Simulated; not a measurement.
# GdRu2: parallel and opposed starts

Aim: find out whether GdRu2 carries moments, and which collinear order costs least.

Program: an electronic-structure code. Level of theory: PBE with U = 6 eV on Gd f; plane-wave spin-polarised DFT, collinear, PAW, self-consistent single point; PAW set soft_1. Results are calculated unless marked as measured.

## 1. The structure

It takes space group R-3m (No. 166, trigonal). The conventional cell has a = 5.340 Å, b = 5.340 Å, c = 13.046 Å, α = 90.00°, β = 90.00°, γ = 120.00°. Nearest to Gd lie 12 Ru at 3.12 to 3.13 Å and 4 Gd at 3.26 to 3.27 Å. Nearest to Ru lie 6 Ru at 2.66 to 2.67 Å and 6 Gd at 3.13 Å. Ru has 6 Ru at 2.66 to 2.67 Å and 6 Gd at 3.12 to 3.13 Å nearest. Farther neighbours are not listed.

## 2. Run 1 (ferro ++)

The first start has every moment pointing the same way.

File input.yaml:

```yaml
crystal:
  lattice:
    - [2.6698166534, 1.5414193635, 4.3487462335]
    - [-2.6698166534, 1.5414193635, 4.3487462335]
    - [0.0, -3.082838727, 4.3487462335]
  atoms:
    - { symbol: Gd, position: [0.37505074, 0.37505074, 0.37505074], spin: 7.0 }
    - { symbol: Gd, position: [0.62500757, 0.62500757, 0.62500757], spin: 7.0 }
    - { symbol: Ru, position: [0.99999588, 0.99999588, 0.99999588] }
    - { symbol: Ru, position: [4.895e-05, 4.895e-05, 0.50000414] }
    - { symbol: Ru, position: [0.50000414, 4.895e-05, 4.895e-05] }
    - { symbol: Ru, position: [4.895e-05, 0.50000414, 4.895e-05] }
magnetization:
  spin_polarized: true
kpoints:
  mp_grid: { grid: [8, 8, 8] }
hamiltonian:
  xc: pbe
  hubbard:
    sites: [{ species: Gd, l: f, u_eff: 6.0 }]
    projectors: ortho-atomic
  pseudopotentials: { kind: paw, paw: { folder: soft_1 } }
scf:
  occupations: { method: fermi_dirac, width: 0.05 }
  lower_state_search: "off"
checkpoint:
  write: ground.run
  compress: false
  write_wavefunctions: false
  write_every: 100000
```

The run is started by

```
$ dft run input.yaml --threads 4 --pin off --max-ram 15360MiB --backend cpu --events-out ev --progress --plain --runs-dir out
```

Numbers of over 12 decimals in the logs are rounded to 6 here.

The log of the run:

```text
Engine: dft, aarch64-unknown-linux-gnu
Pseudopotentials: kind: paw
Pseudopotential: Gd, paw, valence charge 18, recommended cutoff 420 eV (normal), soft_1/Gd.paw
Pseudopotential: Ru, paw, valence charge 16, recommended cutoff 420 eV (normal), soft_1/Ru.paw
Functional definition: PBE
  parameter kappa = 0.804
  parameter beta = 0.066725
  exchange = pbe_x(kappa = kappa, mu = beta*pi^2/3)
  correlation = pbe_c(beta = beta)
Crystal: 6 atoms, lattice volume = 107.379 Å³
Basis set: ecut = 420 eV, 2085 PW (Γ)
Bands: 69, of which v1, the nominal top of the filled ones, is band 50 counted from 1 (49 counted from 0)
Symmetry: 6 space group operations
Space group: R3m (ITA 160), of the structure as read, at distance tolerance 4.8e-5 Å
Magnetic group: BNS 160.65 (UNI 1295), of the structure as read, at distance tolerance 4.8e-5 Å
k-points: 65 of 512 (time reversal used)
Non-local potential: Gd, projectors of the file, l = 0: 3, l = 1: 2, l = 2: 2, l = 3: 3
Non-local potential: Ru, projectors of the file, l = 0: 3, l = 1: 2, l = 2: 2, l = 3: 1
PAW form: soft (Blöchl's): semilocal exchange-correlation on the pseudo side does not see the compensation charge
PAW one-centre angular grid: Gd, 590 points (default); XC on 64 Gauss nodes
PAW one-centre angular grid: Ru, 590 points (default); XC on 64 Gauss nodes
Initial density: superposition of atomic densities (chi_scale 0.1, normalization cell, long waves kept (reshape's long-wave potential 0.00 eV rms))
Starting moments: Σ|m| = 14 μB on 2 of 6 sites
Initial wavefunctions: pseudopotential atomic-orbital guess
Functional: x = pbe(κ = 0.804, μ = 0.219515), c = pbe(β = 0.066725)
SCF iter   1: F=—  HF=-42188.201536 eV  |F-HF|=—  |Δ(HF+E_count)|=         —  Δρ=2.44e-1 (↑2.09e-1 ↓2.44e-1)  dr2=9.80e1  dr2_m=3.87e1  M=15.840 μB ∫|m|=16.291 μB  β_m=1.00  ethr=3.10e-3  ⟨swp⟩=5.9  Hψ=30104  notcnv=0  defer=1
preconditioner: auto → Kerker (q_TF=auto, 2.696 Å⁻¹)  [metal: Δε(μ)=0.003 eV  Ē_g=9.445 eV  σ=0.050 eV  W_gap=0.01  n_scr=26 (ndim 8)  ℏωp=28.7 eV  f_vac=0.000  D(μ)=7.64/eV (n_scr^D=64)]
spin=Collinear: Kerker preconditioning applied to the charge; magnetization (m = ρ↑ − ρ↓) channel mixes plain (no charge-response kernel on spin).
SCF iter   2: F=—  HF=-42171.304899 eV  |F-HF|=—  |Δ(HF+E_count)|=    1.69e1  Δρ=4.73e-2 (↑4.23e-2 ↓4.73e-2)  dr2=1.06e1  dr2_m=2.87e-1  M=14.275 μB ∫|m|=15.576 μB  β_m=0.30  ethr=3.10e-3  ⟨swp⟩=3.4  Hψ=20705  notcnv=0  defer=223
SCF iter   3: F=—  HF=-42175.909940 eV  |F-HF|=—  |Δ(HF+E_count)|=    4.61e0  Δρ=2.30e-2 (↑1.55e-2 ↓2.30e-2)  dr2=5.12e-1  dr2_m=2.01e-1  M=13.978 μB ∫|m|=15.376 μB  β_m=0.30  ethr=3.10e-3  ⟨swp⟩=2.7  Hψ=16886  notcnv=0  defer=246
SCF iter   4: F=—  HF=-42178.660153 eV  |F-HF|=—  |Δ(HF+E_count)|=    2.75e0  Δρ=1.43e-2 (↑1.07e-2 ↓1.43e-2)  dr2=1.53e-1  dr2_m=1.16e-1  M=13.880 μB ∫|m|=15.381 μB  β_m=0.30  ethr=5.12e-4  ⟨swp⟩=2.1  Hψ=16505  notcnv=0  defer=734
SCF iter   5: F=—  HF=-42179.939518 eV  |F-HF|=—  |Δ(HF+E_count)|=    1.28e0  Δρ=8.66e-3 (↑8.62e-3 ↓8.66e-3)  dr2=2.75e-2  dr2_m=6.71e-2  M=13.809 μB ∫|m|=15.418 μB  β_m=0.30  ethr=1.53e-4  ⟨swp⟩=3.5  Hψ=18367  notcnv=0  defer=744
SCF iter   6: F=—  HF=-42180.539287 eV  |F-HF|=—  |Δ(HF+E_count)|=   6.00e-1  Δρ=6.45e-3 (↑6.45e-3 ↓5.53e-3)  dr2=3.51e-3  dr2_m=3.45e-2  M=13.752 μB ∫|m|=15.445 μB  β_m=0.30  ethr=2.75e-5  ⟨swp⟩=3.0  Hψ=14352  notcnv=0  defer=738
Mixer restart at iter 6: flushing history
spin-set hold released at iteration 6 (site moments contracting): the magnetisation degrees of freedom join the quasi-Newton model from the next iteration; the mixer history was flushed
SCF iter   7: F=—  HF=-42180.840201 eV  |F-HF|=—  |Δ(HF+E_count)|=   3.01e-1  Δρ=4.91e-3 (↑4.91e-3 ↓3.83e-3)  dr2=1.98e-3  dr2_m=1.83e-2  M=13.703 μB ∫|m|=15.467 μB  β_m=0.65  ethr=3.51e-6  ⟨swp⟩=2.7  Hψ=16200  notcnv=0  defer=738
SCF iter   8: F=—  HF=-42181.144889 eV  |F-HF|=—  |Δ(HF+E_count)|=   3.05e-1  Δρ=2.25e-3 (↑2.25e-3 ↓2.00e-3)  dr2=2.77e-2  dr2_m=1.34e-3  M=13.549 μB ∫|m|=15.554 μB  β_m=0.56  ethr=1.98e-6  ⟨swp⟩=4.1  Hψ=20200  notcnv=0  defer=733
SCF iter   9: F=—  HF=-42181.143001 eV  |F-HF|=—  |Δ(HF+E_count)|=   1.89e-3  Δρ=1.26e-3 (↑1.26e-3 ↓1.18e-3)  dr2=4.55e-3  dr2_m=9.40e-4  M=13.541 μB ∫|m|=15.568 μB  β_m=0.60  ethr=1.98e-6  ⟨swp⟩=2.4  Hψ=16679  notcnv=0  defer=737
SCF iter  10: F=—  HF=-42181.143107 eV  |F-HF|=—  |Δ(HF+E_count)|=   1.07e-4  Δρ=7.92e-4 (↑7.92e-4 ↓6.57e-4)  dr2=7.15e-5  dr2_m=5.00e-4  M=13.520 μB ∫|m|=15.596 μB  β_m=0.80  ethr=1.98e-6  ⟨swp⟩=2.3  Hψ=12242  notcnv=0  defer=741
SCF iter  11: F=—  HF=-42181.143587 eV  |F-HF|=—  |Δ(HF+E_count)|=   4.79e-4  Δρ=5.38e-4 (↑3.50e-4 ↓5.38e-4)  dr2=3.37e-4  dr2_m=1.61e-4  M=13.488 μB ∫|m|=15.638 μB  β_m=0.79  ethr=7.15e-8  ⟨swp⟩=2.3  Hψ=16345  notcnv=0  defer=741
SCF iter  12: F=—  HF=-42181.143678 eV  |F-HF|=—  |Δ(HF+E_count)|=   9.18e-5  Δρ=1.74e-4 (↑1.74e-4 ↓9.40e-5)  dr2=1.69e-5  dr2_m=1.62e-5  M=13.461 μB ∫|m|=15.681 μB  β_m=0.86  ethr=7.15e-8  ⟨swp⟩=2.4  Hψ=15993  notcnv=0  defer=741
SCF iter  13: F=—  HF=-42181.143698 eV  |F-HF|=—  |Δ(HF+E_count)|=   1.92e-5  Δρ=7.39e-5 (↑4.57e-5 ↓7.39e-5)  dr2=6.57e-6  dr2_m=2.35e-6  M=13.453 μB ∫|m|=15.696 μB  β_m=0.85  ethr=1.69e-8  ⟨swp⟩=2.0  Hψ=14683  notcnv=0  defer=741
SCF iter  14: F=—  HF=-42181.143700 eV  |F-HF|=—  |Δ(HF+E_count)|=   1.97e-6  Δρ=1.68e-5 (↑1.58e-5 ↓1.68e-5)  dr2=4.75e-7  dr2_m=1.88e-7  M=13.450 μB ∫|m|=15.702 μB  β_m=0.93  ethr=6.57e-9  ⟨swp⟩=2.1  Hψ=13330  notcnv=0  defer=741
SCF iter  15: F=-42181.143700 eV  HF=-42181.143700 eV  |F-HF|=1.96e-8  |Δ(HF+E_count)|=   2.81e-7  Δρ=2.88e-6 (↑2.26e-6 ↓2.88e-6)  dr2=1.89e-8  dr2_m=2.76e-9  M=13.449 μB ∫|m|=15.704 μB  ethr=1.00e-10  ⟨swp⟩=2.4  Hψ=27075  notcnv=0
SCF 1 converged in 15 iterations: F = -42181.143700 eV  dr2 = 1.89e-8
  greatest PAW one-centre occupation: 1.000 electrons in one spin orbital (limit 2), on the Ru atom at site 2 (counted from 0), in its partial waves of l = 0
SCF converged after 15 iterations
Magnetization: 13.4489 μB (56.7244 up, 43.2756 down)
Absolute magnetization: 15.7044 μB (∫|ρ↑−ρ↓|, with the PAW one-centre terms)
Spin contamination: 0.7127 ħ² per cell (⟨S²⟩ above its minimum at these occupations)
Per-site moments (μB) at R_I (Å): [(7.128622, 1.288960), (7.128669, 1.289062), (-0.274975, 1.099306), (-0.273076, 1.099306), (-0.273076, 1.099306), (-0.273076, 1.099306)]
Free energy (F): -42181.143700 eV
Harris-Foulkes:  -42181.143700 eV  (|F-HF|=1.96e-8)
Internal energy: -42181.091123 eV  (E = F + TS)
E sigma→0 (E₀):  -42181.117412 eV
Entropy (-TS):   -0.052576 eV (-8.763 meV/atom)
Fermi energy:    19.014304 eV
--- Per-component energies (eV) ---
  E_band       = -307.000944
  E_kinetic    = 2559.113975
  E_local      = -9450.120573  (includes V_loc(G=0)·N_el)
  E_nonlocal   = 2550.443843
  E_hartree    = 3479.939376
  E_xc         = -1114.974279
  E_vxc        = -1297.159756  (∫ρ·V_xc dr)
  E_hubbard    = 0.286240  (on-site DFT+U / exact-exchange correction)
  E_vhub       = -41.630904  (the Hubbard potential's part of the band-sum identity)
  E_paw        = -27020.390986  (= ΣΔE_a)
  E_vpaw       = -1587.521648  (= ΣTr[D̂ρ^β])
  E_aug_tail   = 0.002514  (compensation charges beyond the density's cutoff)
  E_ewald      = -13185.391232
  E_smearing   = -0.052576  (= −TS)
  E_closure    = 0.000000  (closes the sum)
  Σ components = -42181.143700   (vs F -42181.143700, Δ=0.00e0)
Occupation matrices written to <dir>
```

Wall time 44 s (4 threads of Arm Neoverse V1, shared host); peak memory 1.1 GiB; 2.8 min of CPU time.

Site moment by atom:

| atom | site moment (μB) |
| --- | --- |
| Gd1 | 7.13 |
| Gd2 | 7.13 |
| Ru3 | -0.27 |
| Ru4 | -0.27 |
| Ru5 | -0.27 |
| Ru6 | -0.27 |

The run ends ferromagnetic, with moments up to 7.13 μB.

## 3. Order 2, typed as antiferro +−

Now an order with opposed moments, at the same cutoff and smearing.

input.yaml, as its differences from that of step 2:

```diff
@@ -7,3 +7,3 @@
     - { symbol: Gd, position: [0.37505074, 0.37505074, 0.37505074], spin: 7.0 }
-    - { symbol: Gd, position: [0.62500757, 0.62500757, 0.62500757], spin: 7.0 }
+    - { symbol: Gd, position: [0.62500757, 0.62500757, 0.62500757], spin: -7.0 }
     - { symbol: Ru, position: [0.99999588, 0.99999588, 0.99999588] }
```

The log of the run:

```text
[...]
Crystal: 6 atoms, lattice volume = 107.379 Å³
Basis set: ecut = 420 eV, 2085 PW (Γ)
Bands: 69, of which v1, the nominal top of the filled ones, is band 50 counted from 1 (49 counted from 0)
Symmetry: 6 space group operations
[...]
k-points: 65 of 512 (time reversal used)
[...]
Starting moments: Σ|m| = 14 μB on 2 of 6 sites
Starting magnetic order: compensated ferrimagnet; no operation exchanges its spin sublattices
[...]
SCF iter   1: F=—  HF=-42188.448492 eV  |F-HF|=—  |Δ(HF+E_count)|=         —  Δρ=2.27e-1 (↑2.27e-1 ↓2.27e-1)  dr2=9.98e1  dr2_m=3.86e1  M=0.000 μB ∫|m|=15.638 μB  β_m=1.00  ethr=3.10e-3  ⟨swp⟩=5.8  Hψ=31457  notcnv=0  defer=1
[...]
SCF iter  15: F=-42181.102562 eV  HF=-42181.102562 eV  |F-HF|=6.51e-9  |Δ(HF+E_count)|=   4.53e-8  Δρ=1.75e-6 (↑1.75e-6 ↓1.75e-6)  dr2=1.11e-8  dr2_m=5.53e-10  M=0.000 μB ∫|m|=14.435 μB  ethr=1.00e-10  ⟨swp⟩=3.3  Hψ=22301  notcnv=0
SCF 1 converged in 15 iterations: F = -42181.102562 eV  dr2 = 1.11e-8
[...]
SCF converged after 15 iterations
Magnetization: 0.0000 μB (50.0000 up, 50.0000 down)
Absolute magnetization: 14.4385 μB (∫|ρ↑−ρ↓|, with the PAW one-centre terms)
[...]
Per-site moments (μB) at R_I (Å): [(7.082848, 1.288960), (-7.082884, 1.289062), (2.4885103491490215e-5, 1.099306), (-1.3884508176196911e-6, 1.099306), (-1.3884508174903801e-6, 1.099306), (-1.3884508171644063e-6, 1.099306)]
Free energy (F): -42181.102562 eV
[...]
Internal energy: -42181.042885 eV  (E = F + TS)
E sigma→0 (E₀):  -42181.072724 eV
Entropy (-TS):   -0.059677 eV (-9.946 meV/atom)
Fermi energy:    19.001547 eV
[...]
Occupation matrices written to <dir>
```

Wall time 40 s (4 threads); peak memory 1.1 GiB.

Site moment by atom:

| atom | site moment (μB) |
| --- | --- |
| Gd1 | 7.08 |
| Gd2 | -7.08 |
| Ru3 | 0.00 |
| Ru4 | 0.00 |
| Ru5 | 0.00 |
| Ru6 | 0.00 |

The run ends antiferromagnetic, with moments up to 7.08 μB, 6.86 meV an atom above the first run in free energy.

## 4. Order 3, typed as antiferro q=(0,0,1/2) +−+−

Wavevectors q are in fractions of the reciprocal vectors of the first cell as typed.

This order needs a doubled cell of 12 atoms.

input.yaml, the sections that differ from step 3:

```yaml
crystal:
  lattice:
    - [2.6698166534, 1.5414193635, 4.3487462335]
    - [-2.6698166534, 1.5414193635, 4.3487462335]
    - [0.0, -6.165677454, 8.697492467]
  atoms:
    - { symbol: Gd, position: [0.37505074, 0.37505074, 0.18752537], spin: 7.0 }
    - { symbol: Gd, position: [0.37505074, 0.37505074, 0.68752537], spin: -7.0 }
    - { symbol: Gd, position: [0.62500757, 0.62500757, 0.312503785], spin: 7.0 }
    - { symbol: Gd, position: [0.62500757, 0.62500757, 0.812503785], spin: -7.0 }
    - { symbol: Ru, position: [0.99999588, 0.99999588, 0.49999794] }
    - { symbol: Ru, position: [0.99999588, 0.99999588, 0.99999794] }
    - { symbol: Ru, position: [4.895e-05, 4.895e-05, 0.25000207] }
    - { symbol: Ru, position: [4.895e-05, 4.895e-05, 0.75000207] }
    - { symbol: Ru, position: [0.50000414, 4.895e-05, 2.4475e-05] }
    - { symbol: Ru, position: [0.50000414, 4.895e-05, 0.500024475] }
    - { symbol: Ru, position: [4.895e-05, 0.50000414, 2.4475e-05] }
    - { symbol: Ru, position: [4.895e-05, 0.50000414, 0.500024475] }
kpoints:
  mp_grid: { grid: [8, 8, 4] }
# magnetization, hamiltonian, scf, checkpoint: as in step 3
```

The log of the run:

```text
[...]
Crystal: 12 atoms, lattice volume = 214.757 Å³
Basis set: ecut = 420 eV, 4197 PW (Γ)
Bands: 137, of which v1, the nominal top of the filled ones, is band 100 counted from 1 (99 counted from 0)
Symmetry: 2 space group operations
[...]
k-points: 78 of 256 (time reversal used)
[...]
Starting moments: Σ|m| = 28 μB on 4 of 12 sites
[...]
Free energy (F): -84362.217650 eV
[...]
Internal energy: -84362.098499 eV  (E = F + TS)
E sigma→0 (E₀):  -84362.158075 eV
Entropy (-TS):   -0.119151 eV (-9.929 meV/atom)
Fermi energy:    19.001752 eV
[...]
Occupation matrices written to <dir>
[key lines of the parts left out:]
SCF converged after 16 iterations
Magnetization: 0.0000 μB (100.0000 up, 100.0000 down)
```

Run time: 2 min. Hardware: 4 threads; peak memory 3.4 GiB.

Site moment by atom:

| atom | site moment (μB) |
| --- | --- |
| Gd1 | 7.09 |
| Gd2 | -7.09 |
| Gd3 | 7.09 |
| Gd4 | -7.09 |
| Ru5 | 0.00 |
| Ru6 | 0.00 |
| Ru7 | -0.08 |
| Ru8 | 0.08 |
| Ru9 | 0.00 |
| Ru10 | 0.00 |
| Ru11 | 0.00 |
| Ru12 | 0.00 |

The run ends antiferromagnetic, with moments up to 7.09 μB, 5.81 meV an atom above the first run in free energy.

## 5. Start 4: antiferro q=(1/2,1/2,1/2) +−+−

A self-consistent run from these starting moments shows which magnetic state they lead to.

The cell is doubled to 12 atoms to hold this order.

This run holds the same structure in another cell (a 5.331 → 10.661 Å, b 5.331 → 9.228 Å, c 10.661 → 9.228 Å, α 60.1 → 33.6°, β 60.1 → 30.1°, γ 60.1 → 30.1°).

input.yaml, the sections that differ from step 4:

```yaml
crystal:
  lattice:
    - [5.3396333068, 3.082838727, 8.697492467]
    - [0.0, 3.082838727, 8.697492467]
    - [2.6698166534, -1.5414193635, 8.697492467]
  atoms:
    - { symbol: Gd, position: [0.81247463, 0.37505074, 0.37505074], spin: 7.0 }
    - { symbol: Gd, position: [0.31247463, 0.37505074, 0.37505074], spin: -7.0 }
    - { symbol: Gd, position: [0.687496215, 0.62500757, 0.62500757], spin: 7.0 }
    - { symbol: Gd, position: [0.187496215, 0.62500757, 0.62500757], spin: -7.0 }
    - { symbol: Ru, position: [0.50000206, 0.99999588, 0.99999588] }
    - { symbol: Ru, position: [2.06e-06, 0.99999588, 0.99999588] }
    - { symbol: Ru, position: [0.74999793, 4.895e-05, 0.50000414] }
    - { symbol: Ru, position: [0.24999793, 4.895e-05, 0.50000414] }
    - { symbol: Ru, position: [0.24995312, 4.895e-05, 4.895e-05] }
    - { symbol: Ru, position: [0.74995312, 4.895e-05, 4.895e-05] }
    - { symbol: Ru, position: [0.74999793, 0.50000414, 4.895e-05] }
    - { symbol: Ru, position: [0.24999793, 0.50000414, 4.895e-05] }
kpoints:
  mp_grid: { grid: [4, 8, 8] }
# magnetization, hamiltonian, scf, checkpoint: as in step 4
```

The log of the run:

```text
[...]
Free energy (F): -84362.218848 eV
[...]
Internal energy: -84362.101899 eV  (E = F + TS)
E sigma→0 (E₀):  -84362.160373 eV
Entropy (-TS):   -0.116948 eV (-9.746 meV/atom)
Fermi energy:    19.002204 eV
[...]
Occupation matrices written to <dir>
[key lines of the parts left out:]
SCF converged after 17 iterations
Magnetization: 0.0000 μB (100.0000 up, 100.0000 down)
```

It took 55 s on 4 threads; peak memory 2 GiB.

The run ends antiferromagnetic, with moments up to 7.09 μB, 5.71 meV an atom above the first run in free energy.

[end of part 1 of 2]

[Logs and program files are shortened in this print: banners, set-up blocks, solver, clock and traceback lines can be left out without a mark of their own.]

[Logs are printed without paths, hosts, clocks, repeated set-up lines and the standing remarks that a program may print on its own settings, such as how far it seeks lower states.]

[Hosts, paths, dates, database ids (printed as entryN), source tags and the programs' standing remarks are cut or masked in the printed files.]

[Where a cell is said to come from a database of computed structures, the database is the Materials Project.]
